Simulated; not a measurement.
## Charge state +1 of V_S (site 2) in SrAl2S4 (Cccm)

One charge state (+1) of a vacancy in SrAl2S4 (Cccm), run in a cell of 84 host atoms with 1 S taken out.

Method: plane-wave PAW DFT, PBEsol; relaxation and single points of a defect supercell at fixed charge in a uniform background.

**1. Set-up**

The cell holds 83 atoms: 12 Sr, 24 Al and 47 S. Its edges and angles: a = 15.733 Å, b = 11.937 Å, c = 10.415 Å, α = 90.0°, β = 90.0°, γ = 78.5°. It derives from SrAl2S4 (space group Cccm). Nearest the centre at fractional (0.500, 0.250, 0.835): Al15 at 2.27 Å, Al21 at 2.27 Å, Sr10 at 3.11 Å, Sr9 at 3.11 Å, S69 at 3.44 Å, S75 at 3.45 Å, S77 at 3.45 Å, S46 at 3.75 Å. The cell carries charge +1.

Known beforehand: the electronic dielectric constant, (5.15, 4.65, 4.64), and the static one, (9.32, 8.46, 7.92), from a response run on this crystal (DFPT, PBEsol) at that run's own cell.

The cell's shortest repeat is 10.4 Å.

The run is spin-polarised, with the moment locked to 1 μB.

**2. Relaxing the atoms, PBEsol**

Random displacements of about 0.08 Å break the site symmetry at the start, so that the relaxation can reach a distorted minimum if there is one. Forces are taken at the zone centre alone. The cell holds 1 electron fewer than the neutral one, with a uniform background that keeps it neutral on the whole. The electron count is odd, so at least one spin is unpaired; this run locks the moment at 1 μB.

Input file qp1_M1.relax_smeared/input.yaml:

```yaml
crystal:
  lattice:
    - [11.83417126, 10.36681709, 0.0]
    - [-5.91708563, 10.36681709, 0.0]
    - [0.0, 0.0, 10.41477452]
  atoms:
    - { symbol: Sr, position: [0.16666667, 0.33333333, 0.25] }
    - { symbol: Sr, position: [0.16666667, 0.83333333, 0.25] }
    - { symbol: Sr, position: [0.5, 0.0, 0.25] }
    - { symbol: Sr, position: [0.5, 0.5, 0.25] }
    - { symbol: Sr, position: [0.83333333, 0.16666667, 0.25] }
    - { symbol: Sr, position: [0.83333333, 0.66666667, 0.25] }
    - { symbol: Sr, position: [0.16666667, 0.33333333, 0.75] }
    - { symbol: Sr, position: [0.16666667, 0.83333333, 0.75] }
    - { symbol: Sr, position: [0.5, 0.0, 0.75] }
    - { symbol: Sr, position: [0.5, 0.5, 0.75] }
    - { symbol: Sr, position: [0.83333333, 0.16666667, 0.75] }
    - { symbol: Sr, position: [0.83333333, 0.66666667, 0.75] }
    - { symbol: Al, position: [0.07987579, 0.15854729, 0.0] }
    - { symbol: Al, position: [0.07987579, 0.65854729, 0.0] }
    - { symbol: Al, position: [0.41320912, 0.32521395, 0.0] }
    - { symbol: Al, position: [0.41320912, 0.82521395, 0.0] }
    - { symbol: Al, position: [0.74654245, 0.49188062, 0.0] }
    - { symbol: Al, position: [0.74654245, 0.99188062, 0.0] }
    - { symbol: Al, position: [0.25345755, 0.00811938, 0.0] }
    - { symbol: Al, position: [0.25345755, 0.50811938, 0.0] }
    - { symbol: Al, position: [0.58679088, 0.17478605, 0.0] }
    - { symbol: Al, position: [0.58679088, 0.67478605, 0.0] }
    - { symbol: Al, position: [0.92012421, 0.34145271, 0.0] }
    - { symbol: Al, position: [0.92012421, 0.84145271, 0.0] }
    - { symbol: Al, position: [0.07907293, 0.15935015, 0.5] }
    - { symbol: Al, position: [0.07907293, 0.65935015, 0.5] }
    - { symbol: Al, position: [0.41240626, 0.32601681, 0.5] }
    - { symbol: Al, position: [0.41240626, 0.82601681, 0.5] }
    - { symbol: Al, position: [0.74573959, 0.49268348, 0.5] }
    - { symbol: Al, position: [0.74573959, 0.99268348, 0.5] }
    - { symbol: Al, position: [0.25426041, 0.00731652, 0.5] }
    - { symbol: Al, position: [0.25426041, 0.50731652, 0.5] }
    - { symbol: Al, position: [0.58759374, 0.17398319, 0.5] }
    - { symbol: Al, position: [0.58759374, 0.67398319, 0.5] }
    - { symbol: Al, position: [0.92092707, 0.34064985, 0.5] }
    - { symbol: Al, position: [0.92092707, 0.84064985, 0.5] }
    - { symbol: S, position: [0.06071144, 0.35399188, 0.0] }
    - { symbol: S, position: [0.06071144, 0.85399188, 0.0] }
    - { symbol: S, position: [0.39404478, 0.02065854, 0.0] }
    - { symbol: S, position: [0.39404478, 0.52065854, 0.0] }
    - { symbol: S, position: [0.72737811, 0.18732521, 0.0] }
    - { symbol: S, position: [0.72737811, 0.68732521, 0.0] }
    - { symbol: S, position: [0.27262189, 0.31267479, 0.0] }
    - { symbol: S, position: [0.27262189, 0.81267479, 0.0] }
    - { symbol: S, position: [0.60595522, 0.47934146, 0.0] }
    - { symbol: S, position: [0.60595522, 0.97934146, 0.0] }
    - { symbol: S, position: [0.93928856, 0.14600812, 0.0] }
    - { symbol: S, position: [0.93928856, 0.64600812, 0.0] }
    - { symbol: S, position: [0.21575744, 0.19894588, 0.5] }
    - { symbol: S, position: [0.21575744, 0.69894588, 0.5] }
    - { symbol: S, position: [0.54909077, 0.36561255, 0.5] }
    - { symbol: S, position: [0.54909077, 0.86561255, 0.5] }
    - { symbol: S, position: [0.8824241, 0.03227922, 0.5] }
    - { symbol: S, position: [0.8824241, 0.53227922, 0.5] }
    - { symbol: S, position: [0.1175759, 0.46772078, 0.5] }
    - { symbol: S, position: [0.1175759, 0.96772078, 0.5] }
    - { symbol: S, position: [0.45090923, 0.13438745, 0.5] }
    - { symbol: S, position: [0.45090923, 0.63438745, 0.5] }
    - { symbol: S, position: [0.78424256, 0.30105412, 0.5] }
    - { symbol: S, position: [0.78424256, 0.80105412, 0.5] }
    - { symbol: S, position: [0.0, 0.25, 0.33486192] }
    - { symbol: S, position: [0.0, 0.75, 0.33486192] }
    - { symbol: S, position: [0.33333333, 0.41666667, 0.33486192] }
    - { symbol: S, position: [0.33333333, 0.91666667, 0.33486192] }
    - { symbol: S, position: [0.66666667, 0.08333333, 0.33486192] }
    - { symbol: S, position: [0.66666667, 0.58333333, 0.33486192] }
    - { symbol: S, position: [0.16666667, 0.08333333, 0.16513808] }
    - { symbol: S, position: [0.16666667, 0.58333333, 0.16513808] }
    - { symbol: S, position: [0.5, 0.25, 0.16513808] }
    - { symbol: S, position: [0.5, 0.75, 0.16513808] }
    - { symbol: S, position: [0.83333333, 0.41666667, 0.16513808] }
    - { symbol: S, position: [0.83333333, 0.91666667, 0.16513808] }
    - { symbol: S, position: [0.0, 0.25, 0.66513808] }
    - { symbol: S, position: [0.0, 0.75, 0.66513808] }
    - { symbol: S, position: [0.33333333, 0.41666667, 0.66513808] }
    - { symbol: S, position: [0.33333333, 0.91666667, 0.66513808] }
    - { symbol: S, position: [0.66666667, 0.08333333, 0.66513808] }
    - { symbol: S, position: [0.66666667, 0.58333333, 0.66513808] }
    - { symbol: S, position: [0.16666667, 0.08333333, 0.83486192] }
    - { symbol: S, position: [0.16666667, 0.58333333, 0.83486192] }
    - { symbol: S, position: [0.5, 0.25, 0.83486192] }
    - { symbol: S, position: [0.5, 0.75, 0.83486192] }
    - { symbol: S, position: [0.83333333, 0.41666667, 0.83486192] }
    - { symbol: S, position: [0.83333333, 0.91666667, 0.83486192] }
  supercell: [1, 1, 1]
  defects: [{ vacancy: 80 }]
total_charge: 1
basis:
  ecutwfc: 420
  xc_grid: 2
hamiltonian:
  xc: pbesol
kpoints:
  mp_grid: { grid: [1, 1, 1] }
magnetization:
  spin_polarized: true
  initial_magnetization: 1
  spin_locking: { lock_magnetization: hard }
scf:
  occupations: { method: fermi_dirac, width: 0.01 }
  max_iter: 60
output:
  forces: true
  charged_corrections: { epsilon: [5.15, 4.65, 4.64], static_epsilon: [9.32, 8.46, 7.92] }
relax:
  f_tol: 0.01
  max_steps: 80
  random_displacement: { amplitude: 0.08, seed: 7 }
checkpoint:
  write: "../qp1_M1.relax_smeared.run"
  compress: false
  write_wavefunctions: true
  write_every: 100000
```

Started as:

```sh
$ dft run input.yaml --threads 4 --pin off --max-ram 7536MiB --backend cpu --events-out ev --progress --plain --runs-dir out
```

Numbers of over 12 decimals in the logs are rounded to 6 here.

Log:

```text
[... repeated set-up lines and file paths are left out, and long positions are rounded to six places ...]
Engine: dft, aarch64-unknown-linux-gnu
Pseudopotentials: kind: paw
Pseudopotential: Sr, paw, valence charge 10, recommended cutoff 420 eV (normal), Sr.paw
Pseudopotential: Al, paw, valence charge 3, recommended cutoff 420 eV (normal), Al.paw
Pseudopotential: S, paw, valence charge 6, recommended cutoff 420 eV (normal), S.paw
Functional definition: PBEsol
  exchange = pbesol_x
  correlation = pbesol_c
Crystal: 83 atoms, lattice volume = 1916.569 Å³
Basis set: ecut = 420 eV, 37457 PW (Γ), exchange–correlation on 216×160×144 points (8 copies of the dense FFT grid, shifted against one another)
Bands: 320, of which v1, the nominal top of the filled ones, is band 237 counted from 1 (236 counted from 0)
Symmetry: 1 space group operations
k-points: 1
Non-local potential: Sr, projectors of the file, l = 0: 3, l = 1: 2, l = 2: 2
Non-local potential: Al, projectors of the file, l = 0: 2, l = 1: 2, l = 2: 1
Non-local potential: S, projectors of the file, l = 0: 2, l = 1: 2, l = 2: 2
PAW form: soft (Blöchl's): semilocal exchange-correlation on the pseudo side does not see the compensation charge
PAW frozen core: Sr, regenerated for the run's functional, and the local potential with it (the file was generated under x = pbe(κ = 0.804, μ = 0.219515), c = pbe(β = 0.066725))
PAW frozen core: Al, regenerated for the run's functional, and the local potential with it (the file was generated under x = pbe(κ = 0.804, μ = 0.219515), c = pbe(β = 0.066725))
PAW frozen core: S, regenerated for the run's functional, and the local potential with it (the file was generated under x = pbe(κ = 0.804, μ = 0.219515), c = pbe(β = 0.066725))
PAW one-centre angular grid: Sr, 110 points (default); XC on 64 Gauss nodes
PAW one-centre angular grid: Al, 110 points (default); XC on 64 Gauss nodes
PAW one-centre angular grid: S, 110 points (default); XC on 64 Gauss nodes
Initial density: superposition of atomic densities (chi_scale 0.1, normalization cell, long waves kept (reshape's long-wave potential 0.16 eV rms))
Starting moments: Σ|m| = 1 μB on 83 of 83 sites
Initial wavefunctions: pseudopotential atomic-orbital guess
Functional: x = pbesol(κ = 0.804, μ = 0.123457), c = pbesol(β = 0.046)
SCF iter   1: F=—  HF=-96225.993991 eV  |F-HF|=—  |Δ(HF+E_count)|=         —  Δρ=1.90e-2 (↑1.86e-2 ↓1.90e-2)  dr2=4.66e1  dr2_m=4.34e-2  M=1.000 μB ∫|m|=1.020 μB  β_m=0.30  ethr=3.10e-3  ⟨swp⟩=9.0  Hψ=3684  notcnv=0  defer=39
preconditioner: auto → Resta (q_TF=auto, 2.161 Å⁻¹)  ε∞=4.2  [insulator: Δε(μ)=1.083 eV  Ē_g=9.163 eV  σ=0.010 eV  W_gap=1.00  n_scr=328 (ndim 8)  ℏωp=16.5 eV  f_vac=0.000  D(μ)=0.00/eV (n_scr^D=0)  ε∞_Penn≈4.2]
spin=Collinear: Resta preconditioning applied to the charge; magnetization (m = ρ↑ − ρ↓) channel mixes plain (no charge-response kernel on spin).
SCF iter   2: F=—  HF=-96217.226880 eV  |F-HF|=—  |Δ(HF+E_count)|=    8.77e0  Δρ=1.36e-2 (↑1.33e-2 ↓1.36e-2)  dr2=2.42e1  dr2_m=2.50e-2  M=1.000 μB ∫|m|=1.023 μB  β_m=0.65  ethr=3.10e-3  ⟨swp⟩=4.0  Hψ=1196  notcnv=0  defer=156
SCF iter   3: F=—  HF=-96208.182392 eV  |F-HF|=—  |Δ(HF+E_count)|=    9.04e0  Δρ=2.27e-3 (↑2.27e-3 ↓2.27e-3)  dr2=4.61e-1  dr2_m=2.38e-4  M=1.000 μB ∫|m|=1.048 μB  β_m=0.82  ethr=3.10e-3  ⟨swp⟩=4.0  Hψ=987  notcnv=0  defer=156
SCF iter   4: F=—  HF=-96208.243209 eV  |F-HF|=—  |Δ(HF+E_count)|=   6.08e-2  Δρ=4.69e-4 (↑4.69e-4 ↓4.57e-4)  dr2=3.24e-2  dr2_m=1.64e-5  M=1.000 μB ∫|m|=1.056 μB  β_m=0.89  ethr=9.75e-5  ⟨swp⟩=3.5  Hψ=1007  notcnv=0  defer=156
SCF iter   5: F=—  HF=-96208.267485 eV  |F-HF|=—  |Δ(HF+E_count)|=   2.43e-2  Δρ=1.66e-4 (↑1.64e-4 ↓1.66e-4)  dr2=5.54e-3  dr2_m=1.91e-6  M=1.000 μB ∫|m|=1.053 μB  β_m=0.94  ethr=6.84e-6  ⟨swp⟩=4.0  Hψ=960  notcnv=0  defer=156
SCF iter   6: F=—  HF=-96208.276697 eV  |F-HF|=—  |Δ(HF+E_count)|=   9.21e-3  Δρ=6.70e-5 (↑6.65e-5 ↓6.70e-5)  dr2=9.60e-4  dr2_m=2.62e-7  M=1.000 μB ∫|m|=1.053 μB  β_m=0.97  ethr=1.17e-6  ⟨swp⟩=4.0  Hψ=839  notcnv=0  defer=156
SCF iter   7: F=—  HF=-96208.279657 eV  |F-HF|=—  |Δ(HF+E_count)|=   2.96e-3  Δρ=2.33e-5 (↑2.33e-5 ↓2.32e-5)  dr2=8.81e-5  dr2_m=6.60e-8  M=1.000 μB ∫|m|=1.053 μB  β_m=0.99  ethr=2.03e-7  ⟨swp⟩=3.0  Hψ=1106  notcnv=0  defer=156
SCF iter   8: F=—  HF=-96208.279833 eV  |F-HF|=—  |Δ(HF+E_count)|=   1.77e-4  Δρ=7.92e-6 (↑7.74e-6 ↓7.92e-6)  dr2=9.85e-6  dr2_m=3.97e-9  M=1.000 μB ∫|m|=1.053 μB  β_m=0.98  ethr=1.86e-8  ⟨swp⟩=2.0  Hψ=937  notcnv=0  defer=156
SCF iter   9: F=-96208.279845 eV  HF=-96208.279844 eV  |F-HF|=2.27e-7  |Δ(HF+E_count)|=   1.14e-5  Δρ=2.42e-6 (↑2.37e-6 ↓2.42e-6)  dr2=7.34e-7  dr2_m=4.80e-10  M=1.000 μB ∫|m|=1.053 μB  ethr=5.29e-10  ⟨swp⟩=4.0  Hψ=2041  notcnv=0
SCF 1 converged in 9 iterations: F = -96208.279845 eV  dr2 = 7.34e-7
  greatest PAW one-centre occupation: 0.986 electrons in one spin orbital (limit 2), on the Sr atom at site 8 (counted from 0), in its partial waves of l = 0
relax step   1: F+E_penalty+E_count = -96208.27984470 eV  Δ(F+E_penalty+E_count) = +0.000e0 eV  max|allowed force component| = 2.258e0 eV/Å  Δτ_max = 0.0000 Å  (9 SCF iters, dr2 threshold 2.50e-6 eV, accepted)
[... the SCF cycles and remarks between the steps are left out from here to the last step ...]
relax step   2: F+E_penalty+E_count = -96210.36198131 eV  Δ(F+E_penalty+E_count) = -2.082e0 eV  max|allowed force component| = 1.055e0 eV/Å  Δτ_max = 0.1949 Å  (6 SCF iters, dr2 threshold 1.00e-4 eV, accepted)
relax step   3: F+E_penalty+E_count = -96210.78061902 eV  Δ(F+E_penalty+E_count) = -4.186e-1 eV  max|allowed force component| = 1.563e-1 eV/Å  Δτ_max = 0.1927 Å  (6 SCF iters, dr2 threshold 6.96e-5 eV, accepted)
relax step   4: F+E_penalty+E_count = -96210.80512511 eV  Δ(F+E_penalty+E_count) = -2.451e-2 eV  max|allowed force component| = 7.289e-2 eV/Å  Δτ_max = 0.0775 Å  (6 SCF iters, dr2 threshold 1.53e-6 eV, accepted)
relax step   5: F+E_penalty+E_count = -96210.81038179 eV  Δ(F+E_penalty+E_count) = -5.257e-3 eV  max|allowed force component| = 1.537e-2 eV/Å  Δτ_max = 0.0199 Å  (6 SCF iters, dr2 threshold 3.32e-7 eV, accepted)
SCF iter   1: F=—  HF=-96210.809788 eV  |F-HF|=—  |Δ(HF+E_count)|=         —  Δρ=9.86e-5 (↑9.59e-5 ↓9.86e-5)  dr2=7.87e-4  dr2_m=3.13e-6  M=1.000 μB ∫|m|=1.047 μB  β_m=0.30  ethr=1.68e-6  ⟨swp⟩=6.5  Hψ=1568  notcnv=0  defer=157
SCF iter   2: F=—  HF=-96210.809699 eV  |F-HF|=—  |Δ(HF+E_count)|=   8.89e-5  Δρ=7.12e-5 (↑6.91e-5 ↓7.12e-5)  dr2=3.92e-4  dr2_m=1.79e-6  M=1.000 μB ∫|m|=1.047 μB  β_m=0.65  ethr=1.66e-7  ⟨swp⟩=1.0  Hψ=736  notcnv=0  defer=157
SCF iter   3: F=—  HF=-96210.809624 eV  |F-HF|=—  |Δ(HF+E_count)|=   7.55e-5  Δρ=1.10e-5 (↑1.07e-5 ↓1.10e-5)  dr2=7.02e-6  dr2_m=7.97e-8  M=1.000 μB ∫|m|=1.047 μB  β_m=0.70  ethr=8.29e-8  ⟨swp⟩=2.0  Hψ=930  notcnv=0  defer=157
SCF iter   4: F=—  HF=-96210.810899 eV  |F-HF|=—  |Δ(HF+E_count)|=   1.28e-3  Δρ=3.21e-6 (↑3.10e-6 ↓3.21e-6)  dr2=7.00e-7  dr2_m=1.35e-8  M=1.000 μB ∫|m|=1.047 μB  β_m=0.78  ethr=1.48e-9  ⟨swp⟩=2.0  Hψ=952  notcnv=0  defer=157
iter 5 did not close the SCF: its close was put off for a magnetic moment that had not settled (scf_convergence_deferred on its scf_iter line)
SCF iter   5: F=-96210.810899 eV  HF=-96210.810899 eV  |F-HF|=1.62e-8  |Δ(HF+E_count)|=   3.51e-7  Δρ=8.15e-7 (↑7.90e-7 ↓8.15e-7)  dr2=6.92e-8  dr2_m=9.96e-10  M=1.000 μB ∫|m|=1.047 μB  β_m=0.87  ethr=2.11e-11  ⟨swp⟩=4.5  Hψ=2023  notcnv=0
SCF iter   6: F=-96210.810899 eV  HF=-96210.810899 eV  |F-HF|=1.30e-9  |Δ(HF+E_count)|=   3.46e-8  Δρ=3.02e-7 (↑3.02e-7 ↓2.89e-7)  dr2=1.37e-8  dr2_m=7.99e-11  M=1.000 μB ∫|m|=1.047 μB  ethr=1.46e-11  ⟨swp⟩=2.0  Hψ=1826  notcnv=0
SCF 6 converged in 6 iterations: F = -96210.810899 eV  dr2 = 1.37e-8
relax step   6: F+E_penalty+E_count = -96210.81089941 eV  Δ(F+E_penalty+E_count) = -5.176e-4 eV  max|allowed force component| = 4.145e-3 eV/Å  Δτ_max = 0.0084 Å  (6 SCF iters, accepted)
NSCF: frozen V_eff on 1 k-points
the band table was solved once a step of the walk had ended and its energy, with any forces and stress, was formed, with the checks that follow a solve (3012 applications of the Hamiltonian). They found nothing against the state; [...]
SCF converged after 6 iterations
Stability checked in part: among states of this total moment the steps that led to this state did not find it unstable. No probe was made; neither looks for a lower state of another moment (fixed_total_moment; see scf.lower_state_search)
Magnetization: 1.0000 μB (237.0000 up, 236.0000 down)
Absolute magnetization: 1.0497 μB (∫|ρ↑−ρ↓|, with the PAW one-centre terms)
Spin contamination: 0.0029 ħ² per cell (⟨S²⟩ above its minimum at these occupations)
Per-site moments (μB) at R_I (Å): [(0.000753963, 1.263426), (3.390226954927945e-5, 1.264446), (0.000660918, 1.244749), [... 80 left out ...]
Free energy (F): -96210.810899 eV
Harris-Foulkes:  -96210.810899 eV  (|F-HF|=1.30e-9)
Internal energy: -96210.810899 eV  (E = F + TS)
E sigma→0 (E₀):  -96210.810899 eV
Fermi energy:    5.536625 (↑ 6.302877, ↓ 5.177186) eV
--- Per-component energies (eV) ---
  E_band       = -1511.365529
  E_kinetic    = 8556.004246
  E_local      = -15675.611326  (includes V_loc(G=0)·N_el)
  E_nonlocal   = 4022.247934
  E_hartree    = 4590.827771
  E_xc         = -7545.289202
  E_vxc        = -6773.121283  (∫ρ·V_xc dr)
  E_paw        = -70106.115189  (= ΣΔE_a)
  E_vpaw       = -822.540116  (= ΣTr[D̂ρ^β])
  E_aug_tail   = -0.000001  (compensation charges beyond the density's cutoff)
  E_ewald      = -20057.858256
  E_core_change = 4.983123  (= ΣΔE_core)
  E_smearing   = -0.000000  (= −TS)
  E_closure    = -0.000000  (closes the sum)
  E_deformation_potential = 12.167434  (in the stress; not in F)
  Σ components = -96210.810899   (vs F -96210.810899, Δ=0.00e0)
--- Forces (eV/Å), atoms counted from 1 ---
  atom   1  Sr     0.00001351    -0.00123927    -0.00165686
  atom   2  Sr     0.00206566    -0.00015630     0.00158031
  [... 6 atoms left out ...]
  atom   9  Sr     0.00014682     0.00246344    -0.00297791
  atom  10  Sr    -0.00054833    -0.00142413    -0.00308237
  [... 4 atoms left out ...]
  atom  15  Al     0.00102822     0.00265091    -0.00230988
  [... 5 atoms left out ...]
  atom  21  Al    -0.00131467    -0.00185434    -0.00208818
  [... 5 atoms left out ...]
  atom  27  Al    -0.00168511     0.00126042    -0.00115517
  [... 12 atoms left out ...]
  atom  40  S     -0.00168305    -0.00237377     0.00089319
  [... 5 atoms left out ...]
  atom  46  S      0.00145678     0.00187239     0.00085617
  [... 22 atoms left out ...]
  atom  69  S     -0.00087505     0.00037898     0.00189402
  [... 5 atoms left out ...]
  atom  75  S      0.00093892     0.00122253    -0.00053763
  [... 1 atom left out ...]
  atom  77  S     -0.00095866    -0.00055722    -0.00073174
  [... 6 atoms left out ...]
  max |Σ_I F_I| component: 2.32e-5 eV/Å
--- Charged-cell corrections in eV (Makov–Payne, q = +1.000 e, ε = [9.320, 8.460, 7.920]) ---
  F (periodic)     = -96210.810899  (uncorrected; the corrections below are reported, never added to it)
  E_corr1          = +0.186957  (monopole, q²α_M/2ε̄L, of the cell on which ε is isotropic)
  F Makov-Payne    = -96210.623943  (F + E_corr1; no measured alignment; for a localised charge, not one spread in a band: unchecked)
  no potential alignment in this run, which stands beside a crystal: run the host's input off dft write-host-input, and read the two finished runs by dft place-levels (neither reads a slab, a wire or a sheet, whose cell leaves a vacuum)
--- Band table (eV) ---
  k-point 0 ↑: bands = ["-29.3343", "-29.3339", "-29.2241", "-29.2235", [... 312 left out ...] "10.6324", "10.6566", "10.6638", "10.6928"]
  k-point 0 ↓: bands = ["-29.3319", "-29.3314", "-29.2238", "-29.2232", [... 312 left out ...] "10.6594", "10.6632", "10.6773", "10.7042"]
--- Relaxed structure (6 steps of the walk, 6 accepted, 0 SCFs on fresh bases) ---
  F+E_penalty+E_count = -96210.81089941 eV   max|allowed force component| = 4.145e-3 eV/Å
  atoms:
    - { symbol: Sr, position: [0.165696, 0.333103, 0.250695] }
    - { symbol: Sr, position: [0.166269, 0.833265, 0.249319] }
    [... 6 atoms left out ...]
    - { symbol: Sr, position: [0.502662, -0.011618, 0.745988] }
    - { symbol: Sr, position: [0.497384, 0.510587, 0.745972] }
    [... 4 atoms left out ...]
    - { symbol: Al, position: [0.412703, 0.324490, 0.013955] }
    [... 5 atoms left out ...]
    - { symbol: Al, position: [0.587344, 0.174390, 0.013889] }
    [... 5 atoms left out ...]
    - { symbol: Al, position: [0.412564, 0.325657, 0.501300] }
    [... 12 atoms left out ...]
    - { symbol: S, position: [0.396710, 0.516486, -0.002508] }
    [... 5 atoms left out ...]
    - { symbol: S, position: [0.603380, 0.982391, -0.002520] }
    [... 22 atoms left out ...]
    - { symbol: S, position: [0.500055, 0.249443, 0.175656] }
    [... 5 atoms left out ...]
    - { symbol: S, position: [0.335342, 0.415084, 0.668085] }
    [... 1 atom left out ...]
    - { symbol: S, position: [0.664740, 0.083824, 0.668111] }
    [... 6 atoms left out ...]
```

It took 2.8 min on 4 threads of Arm Neoverse V1, shared host; peak memory 3.4 GiB.

Relaxation path:

```
step  energy less that of the first step (eV)  largest force component (eV/Å)
   1                                   0.0000                          2.2579
   2                                  -2.0821                          1.0552
   3                                  -2.5008                          0.1563
   4                                  -2.5253                          0.0729
   5                                  -2.5305                          0.0154
   6                                  -2.5311                          0.0041
```

The atoms that moved most (Å, from the sites as typed, ahead of the random displacement, the mean shift of all atoms taken out):

```
atom      dx      dy      dz  length
Al15  -0.005  -0.008   0.146   0.146
Al21   0.005   0.007   0.145   0.145
Sr10  -0.097   0.088  -0.042   0.137
 Sr9   0.097  -0.088  -0.042   0.137
 S69   0.000   0.000   0.110   0.110
 S40   0.053  -0.011  -0.026   0.060
 S46  -0.052   0.010  -0.026   0.059
 S57   0.000   0.003   0.052   0.052
```

The largest force component ends at 0.0041 eV/Å, within the tolerance of 0.01 eV/Å. The energy fell by 2.53 eV, counted from the randomly displaced start.

The atoms nearest to the centre after the run:

```
atom  distance (Å)
Al15         2.381
Al21         2.384
Sr10         3.238
 Sr9         3.249
 S75         3.402
 S77         3.408
 S69         3.549
 S40         3.683
 S46         3.694
```

(Part 1 of 2 ends here.)

[Logs are printed without paths, hosts, clocks, repeated set-up lines and the standing remarks that a program may print on its own settings, such as how far it seeks lower states.]

[Hosts, paths, dates, database ids (printed as entryN), source tags and the programs' standing remarks are cut or masked in the printed files.]

[A defect's name tells the site on which it was built; relaxed atoms can leave that site.]

[For some hosts the program warned that the k-mesh of the response run may be too coarse for force constants and the static dielectric constant; such warnings are not shown here.]
